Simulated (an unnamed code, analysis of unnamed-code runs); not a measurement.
# V_S (site 2) in SrAl2S4 (Cccm): configuration coordinates and capture (+1/0), part 2 of 2

How strongly does a change of charge at V_S (site 2) couple to the lattice of SrAl2S4 (Cccm)? We take a cell of 84 host atoms with 1 S taken out, with the states relaxed beforehand.

unnamed code; plane-wave PAW DFT, PBEsol; two charge states of a defect supercell on the line between their minima, with what follows for optical transitions and capture.

So far. Step 3 (Single points along the line): On a common scale the upper curve is charge +1 with an electron at the conduction bottom, so its minimum is set 2.81 eV (gap less level) over that of charge 0. Step 4 (Configuration-coordinate diagram): ΔQ = 2.944 amu½ Å, ΔR = 0.480 Å, so the mode's mass is 37.7 amu. Point groups read at 0.1 Å tolerance: 2 (lower state), 2 (upper state).

## Step 6: Orbitals for the electron–phonon coupling

Level of this step: plane-wave DFT on norm-conserving files, PBEsol; tight single point of a defect supercell with an export of orbitals (unnamed code).

The coupling needs overlaps of orbitals at neighbouring structures, which the program takes from norm-conserving runs with a tight threshold. They are made at the minimum of charge 0, the less charged state, and at four steps along the line, two short and two twice as long. The cutoff is set under the files' recommended 925 eV to save time; its effect on the coupling is not tested here.

The input cc1.nc0/input.yaml has the atoms of cc1.q0.l0/input.yaml; these sections differ:

```yaml
crystal:
  symmetry: { detect: false }
basis:
  xc_grid: 2
  ecutwfc: 820
hamiltonian:
  xc: pbesol
  pseudopotentials: { kind: nc }
scf:
  occupations: { method: fermi_dirac, width: 0.01 }
  max_iter: 120
  lower_state_search: "off"
  n_extra_bands: 78
  convergence: { dr2_threshold: "1.0e-12 eV" }
output:
  orbitals: { bands: [v30, c30], seedname: "../cc1.nc0" }
  eigenstates: { localisation: true }
checkpoint:
  write: "../cc1.nc0.run"
  compress: false
  write_wavefunctions: true
  write_every: 100000
```

Left out against it: crystal.host.

Started as:

```bash
> dft run input.yaml --threads 4 --pin off --max-ram 7536MiB --backend cpu --events-out ev --progress --plain --runs-dir out
```

Numbers of over 12 decimals in the logs are rounded to 6 here.

Output:

```text
[...]
Warning: basis.ecutwfc = 820 eV is below the records' recommended 925.187132 eV, and the density's cutoff is lower with it unless basis.ecutrho_ratio is high enough to keep the records' density cutoff: compare with a run at a higher cutoff
[...]
Crystal: 83 atoms, lattice volume = 1916.569 Å³
Basis set: ecut = 820 eV, 102083 PW (Γ), exchange–correlation on 300×240×200 points (8 copies of the dense FFT grid, shifted against one another)
Bands: 315, of which v1, the nominal top of the filled ones, is band 237 counted from 1 (236 counted from 0)
Symmetry: 1 space group operations
k-points: 1
[...]
SCF iter   1: F=—  HF=-26908.542388 eV  |F-HF|=—  |Δ(HF+E_count)|=         —  Δρ=3.64e-2  dr2=4.40e1  ethr=3.10e-3  ⟨swp⟩=11.0  Hψ=2067  notcnv=0  defer=11
[...]
SCF iter  15: F=-26891.984709 eV  HF=-26891.984709 eV  |F-HF|=1.09e-11  |Δ(HF+E_count)|=  1.09e-11  Δρ=4.30e-9  dr2=6.66e-13  ethr=1.00e-12  ⟨swp⟩=21.0  Hψ=2689  notcnv=0
Converged-ψ floor refinement (derivative, response, wavefunction or occupation consumer): ⟨swp⟩=13.0  Hψ=1332  notcnv=0
SCF 1 converged in 15 iterations: F = -26891.984709 eV  dr2 = 6.66e-13
SCF converged after 15 iterations
Free energy (F): -26891.984709 eV
[...]
Internal energy: -26891.984709 eV  (E = F + TS)
E sigma→0 (E₀):  -26891.984709 eV
Fermi energy:    6.648122 eV
[...]
--- Band table (eV) ---
[...]
```

The job ended after 33 s (4 threads of Intel Xeon 6975P-C (Granite Rapids), shared host; peak memory 4.4 GiB; 2.1 min of CPU time).

Levels next to the filling edge (bands from 0):

```tsv
spin	band	energy (eV)	occupation	spread over (atoms)
both	231	4.218	2.00	44.7
both	232	4.264	2.00	22.7
both	233	4.285	2.00	30.7
both	234	4.334	2.00	29.7
both	235	4.342	2.00	28.1
both	236	5.274	2.00	6.3
both	237	8.022	0.00	9.2
both	238	8.204	0.00	60.5
both	239	8.295	0.00	28.2
both	240	8.319	0.00	79.9
both	241	8.351	0.00	58.4
```

The displaced runs:

```tsv
Q (amu½ Å)	outcome	energy less the first (meV)	time
-0.3087	converged	9.78	28 s
-0.1543	converged	2.58	28 s
0.1543	converged	1.92	28 s
0.3087	converged	8.21	28 s
```

## Step 7: The coupling

The slope of the matrix element between the defect level and the band-edge states, along the line, is the coupling that drives capture.

Input file cc1.yaml:

```yaml
reference: cc1.nc0.orbitals
displaced: [cc1.nc1.orbitals, cc1.nc2.orbitals, cc1.nc3.orbitals, cc1.nc4.orbitals]
states: [v8, c8]
```

Started as:

```bash
> dft overlap-orbitals cc1.yaml
```

Output:

```text
5 exports of 60 bands, 1 k-points, 1 spin channels
  cc1.nc1.orbitals: displacement 0.0503 Å, of one atom 0.0300 Å at most, of the centre of mass 0.0000 Å (removed); Q -0.30870 amu^1/2 Å
[...]
electron–phonon couplings W at the reference, in eV/(amu^1/2 Å), by a polynomial of degree 3 in Q (geometries fitted: 4); the fit error is an estimate, the difference from a quadratic fit; collinearity error 5.4e-8
k-point 0 (0.0000, 0.0000, 0.0000)
  state  energy (eV)  occupation  completeness       dE/dQ
  v8          4.1270      2.0000      0.999772    -0.00712
  v7          4.1439      2.0000      0.999814    -0.02644
  v6          4.2184      2.0000      0.999949    -0.01685
  v5          4.2644      2.0000      0.999955    -0.01669
  v4          4.2849      2.0000      0.999975    -0.01766
  v3          4.3338      2.0000      0.999980    -0.01509
  v2          4.3416      2.0000      0.999939    -0.01033
  v1          5.2740      2.0000      0.999174     0.42103
  c1          8.0222      0.0000      0.999587     0.16557
  c2          8.2037      0.0000      0.999880    -0.00046
  c3          8.2950      0.0000      0.999342     0.14856
  c4          8.3188      0.0000      0.999917    -0.00023
  c5          8.3510      0.0000      0.999518     0.06383
  c6          8.5045      0.0000      0.999948    -0.00790
  c7          8.5589      0.0000      0.999856    -0.00001
  c8          8.5705      0.0000      0.999775     0.02303
  pair         difference (eV)         |W| |W corrected|   fit error   |W| (eV per Å of the norm)  derivative coupling of corrected W (1/(amu^1/2 Å))
  c3 c5                 0.0560    0.099865      0.099872    0.000180                     0.613182             1.783383
  v1 c4                 3.0448    0.036692      0.037342    0.000050                     0.225295             0.012264
[...]
v5 v1                 1.0097    0.032432      0.032196    0.000047                     0.199137             0.031887
[...]
largest fit error between levels: 0.000180 eV/(amu^1/2 Å)
written to cc1.orbital_overlaps
```

Run time: 0.48 s. Hardware: 4 threads.

W = d⟨defect|H|band⟩/dQ in eV amu⁻½ Å⁻¹, root mean square over the states named: the first spread-out states under and over the defect level, with partners within 0.06 eV, five at most; they need not be the host's band edges:

```tsv
carrier	spin	defect level	edge states	|W|	|W| with the projectors' correction	fit error	slope of the defect level (same unit)
hole	both	v1	v2 v3 v4	0.0118	0.0118	1.8e-5	0.421
electron	both	v1	c2	0.00557	0.00528	1.7e-5	0.421
```

The largest couplings of the defect level to single states of the window: c4 (+3.04 eV) 0.037, v5 (-1.01 eV) 0.032, v4 (-0.99 eV) 0.020, c6 (+3.23 eV) 0.0084, c2 (+2.93 eV) 0.0053.

## Step 8: Masses of the carriers

A charged centre draws or repels the carrier, by a factor that depends on its mass.

Input file masses/input.yaml:

```yaml
crystal:
  lattice:
    - [2.9585428158, -5.1834085452, 0.0]
    - [2.9585428158, 5.1834085452, 0.0]
    - [0.0, 0.0, 10.4147745214]
  atoms:
    - { symbol: Sr, position: [0.5, 0.5, 0.25] }
    - { symbol: Sr, position: [0.5, 0.5, 0.75] }
    - { symbol: Al, position: [0.7627812155, 0.2396273629, 0.0] }
    - { symbol: Al, position: [0.2372187845, 0.7603726371, 0.0] }
    - { symbol: Al, position: [0.7603726371, 0.2372187845, 0.5] }
    - { symbol: Al, position: [0.2396273629, 0.7627812155, 0.5] }
    - { symbol: S, position: [0.3527276936, 0.1821343324, 0.0] }
    - { symbol: S, position: [0.6472723064, 0.8178656676, 0.0] }
    - { symbol: S, position: [0.8178656676, 0.6472723064, 0.5] }
    - { symbol: S, position: [0.1821343324, 0.3527276936, 0.5] }
    - { symbol: S, position: [0.5, 0.0, 0.3348619159] }
    - { symbol: S, position: [0.0, 0.5, 0.1651380841] }
    - { symbol: S, position: [0.5, 0.0, 0.6651380841] }
    - { symbol: S, position: [0.0, 0.5, 0.8348619159] }
basis:
  ecutwfc: 420
  xc_grid: 2
hamiltonian:
  xc: pbesol
kpoints:
  mp_grid: { grid: [6, 6, 3] }
scf:
  occupations: { method: fixed }
  n_extra_bands: 6
  self_checks: high
output:
  eigenstates:
    kpoints:
      - [0.0, 0.0, 0.473958]
      - [0.014126, 0.014126, 0.473958]
      - [-0.014126, -0.014126, 0.473958]
      - [-0.02474895, 0.02474895, 0.473958]
      - [0.02474895, -0.02474895, 0.473958]
      - [0.0, 0.0, 0.52368489]
      - [0.0, 0.0, 0.42423111]
      - [0.0, 0.0, 0.213542]
      - [0.014126, 0.014126, 0.213542]
      - [-0.014126, -0.014126, 0.213542]
      - [-0.02474895, 0.02474895, 0.213542]
      - [0.02474895, -0.02474895, 0.213542]
      - [0.0, 0.0, 0.26326889]
      - [0.0, 0.0, 0.16381511]
checkpoint:
  read: "../edges.run"
```

Started as:

```bash
> dft run input.yaml --threads 4 --pin off --max-ram 7536MiB --backend cpu --events-out ev --progress --plain --runs-dir out
```

Output:

```text
[...]
Crystal: 14 atoms, lattice volume = 319.428 Å³
Basis set: ecut = 420 eV, 6223 PW (Γ), exchange–correlation on 80×80×144 points (8 copies of the dense FFT grid, shifted against one another)
Bands: 46, of which v1, the nominal top of the filled ones, is band 40 counted from 1 (39 counted from 0)
Symmetry: 8 space group operations
[...]
k-points: 26 of 108
[...]
SCF 1 converged in 2 iterations: F = -16182.442878 eV  dr2 = 7.25e-9
[...]
NSCF: frozen V_eff on 14 k-points
SCF converged after 2 iterations
Free energy (F): -16182.442878 eV
[...]
Internal energy: -16182.442878 eV  (E = F + TS)
E sigma→0 (E₀):  -16182.442878 eV
Fermi energy:    4.434270 eV
[...]
--- Band table (eV; the first three rows and the last of 26) ---
[...]
[... further k-points left out ...]
```

It took 3 s on 4 threads; peak memory 0.9 GiB.

Second differences of the edge levels at 0.03 Å⁻¹, averaged as inverse masses over directions and degenerate bands, give 0.62 mₑ for electrons and 0.85 mₑ for holes (no spin–orbit coupling). They enter the Sommerfeld factor and the thermal velocity alone.

## Step 9: Capture of an electron, charge +1 to 0

The curves, the energy released (gap less level) and the coupling give the rate of capture by emission of many phonons. The lines are broadened by 0.8 of the final state's quantum from a parabola through all points (the command fits its own curves, starred points included); the degeneracy counts equivalent final structures from the two point groups; the ions beyond the cell enter as one more mode, at the host's longitudinal optical energy from its linear-response run.

Input file cc1.electron.yaml:

```yaml
curves:
  runs:
    initial: [cc1.qp1_M1.lm0.6.run, cc1.qp1_M1.lm0.3.run, cc1.qp1_M1.l0.run, cc1.qp1_M1.l0.33.run, cc1.qp1_M1.l0.67.run, cc1.qp1_M1.l1.run, cc1.qp1_M1.l1.3.run, cc1.qp1_M1.l1.6.run]
    final: [cc1.q0.lm0.6.run, cc1.q0.lm0.3.run, cc1.q0.l0.run, cc1.q0.l0.33.run, cc1.q0.l0.67.run, cc1.q0.l1.run, cc1.q0.l1.3.run, cc1.q0.l1.6.run]
    polar_host:
      electronic_epsilon: 4.81
      static_epsilon: 8.55
      phonon_energy: "42.5 meV"
energy_released: "2.808 eV"
coupling: 0.00528
coupling_at: final
degeneracy: 1
carrier:
  effective_mass: 0.619
  charge_ratio: -1
  epsilon: 8.55
temperatures: [100, 150, 250, 300, 400, 700]
broadening: "19.6 meV"
```

Started as:

```bash
> dft capture-carriers cc1.electron.yaml
```

Output:

```text
initial          Q = 3.0377 u^1/2 Å, phonon energy 0.02280 eV, fitted to 0.01301 eV r.m.s.
final            Q = 0.0670 u^1/2 Å, phonon energy 0.02444 eV, fitted to 0.03488 eV r.m.s.
crossing         Q = 7.6917 u^1/2 Å, 1.3467 eV over the initial minimum, past the computed points
off the line     0.0000 u^1/2 Å at the most
beyond the cell  phonon energy 0.04250 eV, Huang–Rhys factor 3.3718, in the rates and not in the crossing
volume           1916.57 Å^3
   T (K)   rate (1/s)   Sommerfeld   C (cm^3/s)     σ (cm^2)
   100.0    9.6012e-9     2.5923e1   4.7702e-28   5.5658e-35
   150.0    8.7810e-7     2.1166e1   3.5622e-26   3.3936e-33
   250.0    6.6132e-3     1.6396e1   2.0781e-22   1.5335e-29
   300.0    2.5463e-1     1.4968e1   7.3047e-21   4.9207e-28
   400.0     7.7464e1     1.2965e1   1.9248e-18   1.1229e-25
   700.0     1.0300e6     9.8099e0   1.9366e-14   8.5403e-22
```

The job ended after 0.79 s (4 threads).

The same call with one choice changed, at 300 K:

```tsv
change	C (cm³/s)	ratio to the first
none	7.30e-21	1
a broadening of 1.2 phonon quanta	8.69e-21	1.2
no polar mode of the host	3.66e-25	5.0e-5
the coupling taken at the initial minimum (wrong on purpose)	2.16e-21	0.30
```

The fitted parabolas miss points or take in starred ones, and a rate that needs many phonons depends steeply on them.

## Step 10: Capture of a hole, charge 0 to +1

The curves, the energy released (the level) and the coupling give the rate of capture by emission of many phonons. The lines are broadened by 0.8 of the final state's quantum from a parabola through all points (the command fits its own curves, starred points included); the degeneracy counts equivalent final structures from the two point groups; the ions beyond the cell enter as one more mode, at the host's longitudinal optical energy from its linear-response run.

Input file cc1.hole.yaml:

```yaml
curves:
  runs:
    initial: [cc1.q0.lm0.6.run, cc1.q0.lm0.3.run, cc1.q0.l0.run, cc1.q0.l0.33.run, cc1.q0.l0.67.run, cc1.q0.l1.run, cc1.q0.l1.3.run, cc1.q0.l1.6.run]
    final: [cc1.qp1_M1.lm0.6.run, cc1.qp1_M1.lm0.3.run, cc1.qp1_M1.l0.run, cc1.qp1_M1.l0.33.run, cc1.qp1_M1.l0.67.run, cc1.qp1_M1.l1.run, cc1.qp1_M1.l1.3.run, cc1.qp1_M1.l1.6.run]
    polar_host:
      electronic_epsilon: 4.81
      static_epsilon: 8.55
      phonon_energy: "42.5 meV"
energy_released: "0.993 eV"
coupling: 0.0118
coupling_at: initial
degeneracy: 1
carrier:
  effective_mass: 0.851
  charge_ratio: 0
  epsilon: 8.55
temperatures: [77, 100, 250, 300, 400, 600]
broadening: "18.6 meV"
```

Started as:

```bash
> dft capture-carriers cc1.hole.yaml
```

Output:

```text
initial          Q = 2.8774 u^1/2 Å, phonon energy 0.02444 eV, fitted to 0.03488 eV r.m.s.
final            Q = -0.0933 u^1/2 Å, phonon energy 0.02280 eV, fitted to 0.01301 eV r.m.s.
crossing         Q = 4.1189 u^1/2 Å, 0.1101 eV over the initial minimum
off the line     0.0000 u^1/2 Å at the most
[...]
volume           1916.57 Å^3
   T (K)   rate (1/s)   Sommerfeld   C (cm^3/s)     σ (cm^2)
    77.0    1.2009e11     1.0000e0   2.3017e-10   3.5884e-17
   100.0    1.3322e11     1.0000e0   2.5533e-10   3.4931e-17
   250.0    2.7990e11     1.0000e0   5.3644e-10   4.6415e-17
   300.0    3.2797e11     1.0000e0   6.2857e-10   4.9648e-17
   400.0    4.0661e11     1.0000e0   7.7930e-10   5.3307e-17
   600.0    5.0524e11     1.0000e0   9.6833e-10   5.4082e-17
```

Wall time 0.45 s (4 threads).

The same call with one choice changed, at 300 K:

```tsv
change	C (cm³/s)	ratio to the first
none	6.29e-10	1
the coupling taken at the final minimum (wrong on purpose)	1.90e-08	30
1.193 eV released, off the level's value on purpose (wrong on purpose)	1.76e-10	0.28
a broadening of 0.1 phonon quanta (wrong on purpose)	6.82e-10	1.1
```

With curves fitted to degree 4 the command refused:

```text
Error: invalid value for `curves`: the final curve: the fitted polynomial of degree 4 falls without bound. Take an even degree from 2, another one if this is even, or add points further out
```

The fitted parabolas miss points or take in starred ones, and a rate that needs many phonons depends steeply on them.

## Step 11: Outcome

```
level (plus 1/0) above the valence top      : 0.99 eV
ΔQ                                          : 2.94 amu½ Å
relaxation energy of charge plus 1          : 0.58 eV
relaxation energy of charge 0               : 0.68 eV
effective phonon of charge 0                : 25 meV
Huang–Rhys factor of charge 0               : 27.6
vertical level, plus 1 to 0                 : 1.82 eV above the valence top
vertical level, 0 to plus 1                 : 0.24 eV above the valence top
coupling to the filled band states v2 v3 v4 : 0.012 eV amu⁻½ Å⁻¹
coupling to the empty band states c2        : 0.0053 eV amu⁻½ Å⁻¹
```

What this shows: A change of charge +1/0 moves the atoms by ΔQ = 2.94 amu½ Å and the cell's lattice takes up 0.58 eV (charge +1) and 0.68 eV (charge 0). From the lower to the upper state's minimum the largest moves are about 0.29 Å, by 2 Al atoms, 2.1 Å from the defect's centre. One parabola misses the points of the lower curve by much, through anharmonicity or a point on another state, so phonon energy and S are rough. From the cell's curves alone, an electron falling from the conduction bottom emits at 2.13 eV, and lifting it back takes 3.39 eV. For +1 to 0, the corrected one-particle levels (1.29 and 2.44 eV) miss the vertical level from total energies (1.82 eV) by up to 0.62 eV; PBEsol's curvature in the occupation and the error of the finite-size corrections both go into that miss. With the corrections the emission is 1.98 eV, not 2.13: the difference comes from what the ions beyond the cell would take up later and the corrections and alignments at the two structures. The electron coefficient changes by a factor of 1.2 with a broadening of 1.2 phonon quanta and 5.0e-5 with no polar mode of the host. The command's parabolas miss the computed points by half a phonon quantum or more, or take in starred points, so crossing and rate of the electron are rough. Capture of an electron releases 2.81 eV; the fitted curves cross only beyond the computed points (the host's polar mode, which takes up energy too, isn't in these curves), and C is 7.3e-21 cm³/s at 300 K: below radiative capture (about 1e-13 cm³/s). The command's parabolas miss the computed points by half a phonon quantum or more, or take in starred points, so crossing and rate of the hole are rough. The hole run with curves fitted to another degree was refused, so that test is open. Capture of a hole releases 0.99 eV; the fitted curves cross 0.11 eV over the initial minimum (the host's polar mode, which takes up energy too, isn't in these curves), and C is 6.3e-10 cm³/s at 300 K: weak for a trap, but above radiative capture (about 1e-13 cm³/s). One coordinate stands for all modes. Where the curves cross high up or not at all, a rate falls steeply with the energy released, so the functional's gap error can move it by orders of magnitude. Ions beyond the cell can't answer the change of charge, so relaxation energies and S on the line, which come from uncorrected cell energies, are too small in ionic hosts, in small cells by a factor that can pass two. The runs told in this session's steps took 6.2 min of wall time together, on 4 threads. Limits: sampling at the zone centre alone can move energies of charged and open-shell states by tenths of an eV or more in cells of this size; PBEsol makes the gap too small and tends to spread out bound carriers.

[Logs are printed without paths, hosts, clocks, repeated set-up lines and the standing remarks that a program may print on its own settings, such as how far it seeks lower states.]

[Hosts, paths, dates, database ids (printed as entryN), source tags and the programs' standing remarks are cut or masked in the printed files.]

[For some hosts the program warned that the k-mesh of the response run may be too coarse for force constants and the static dielectric constant; such warnings are not shown here.]
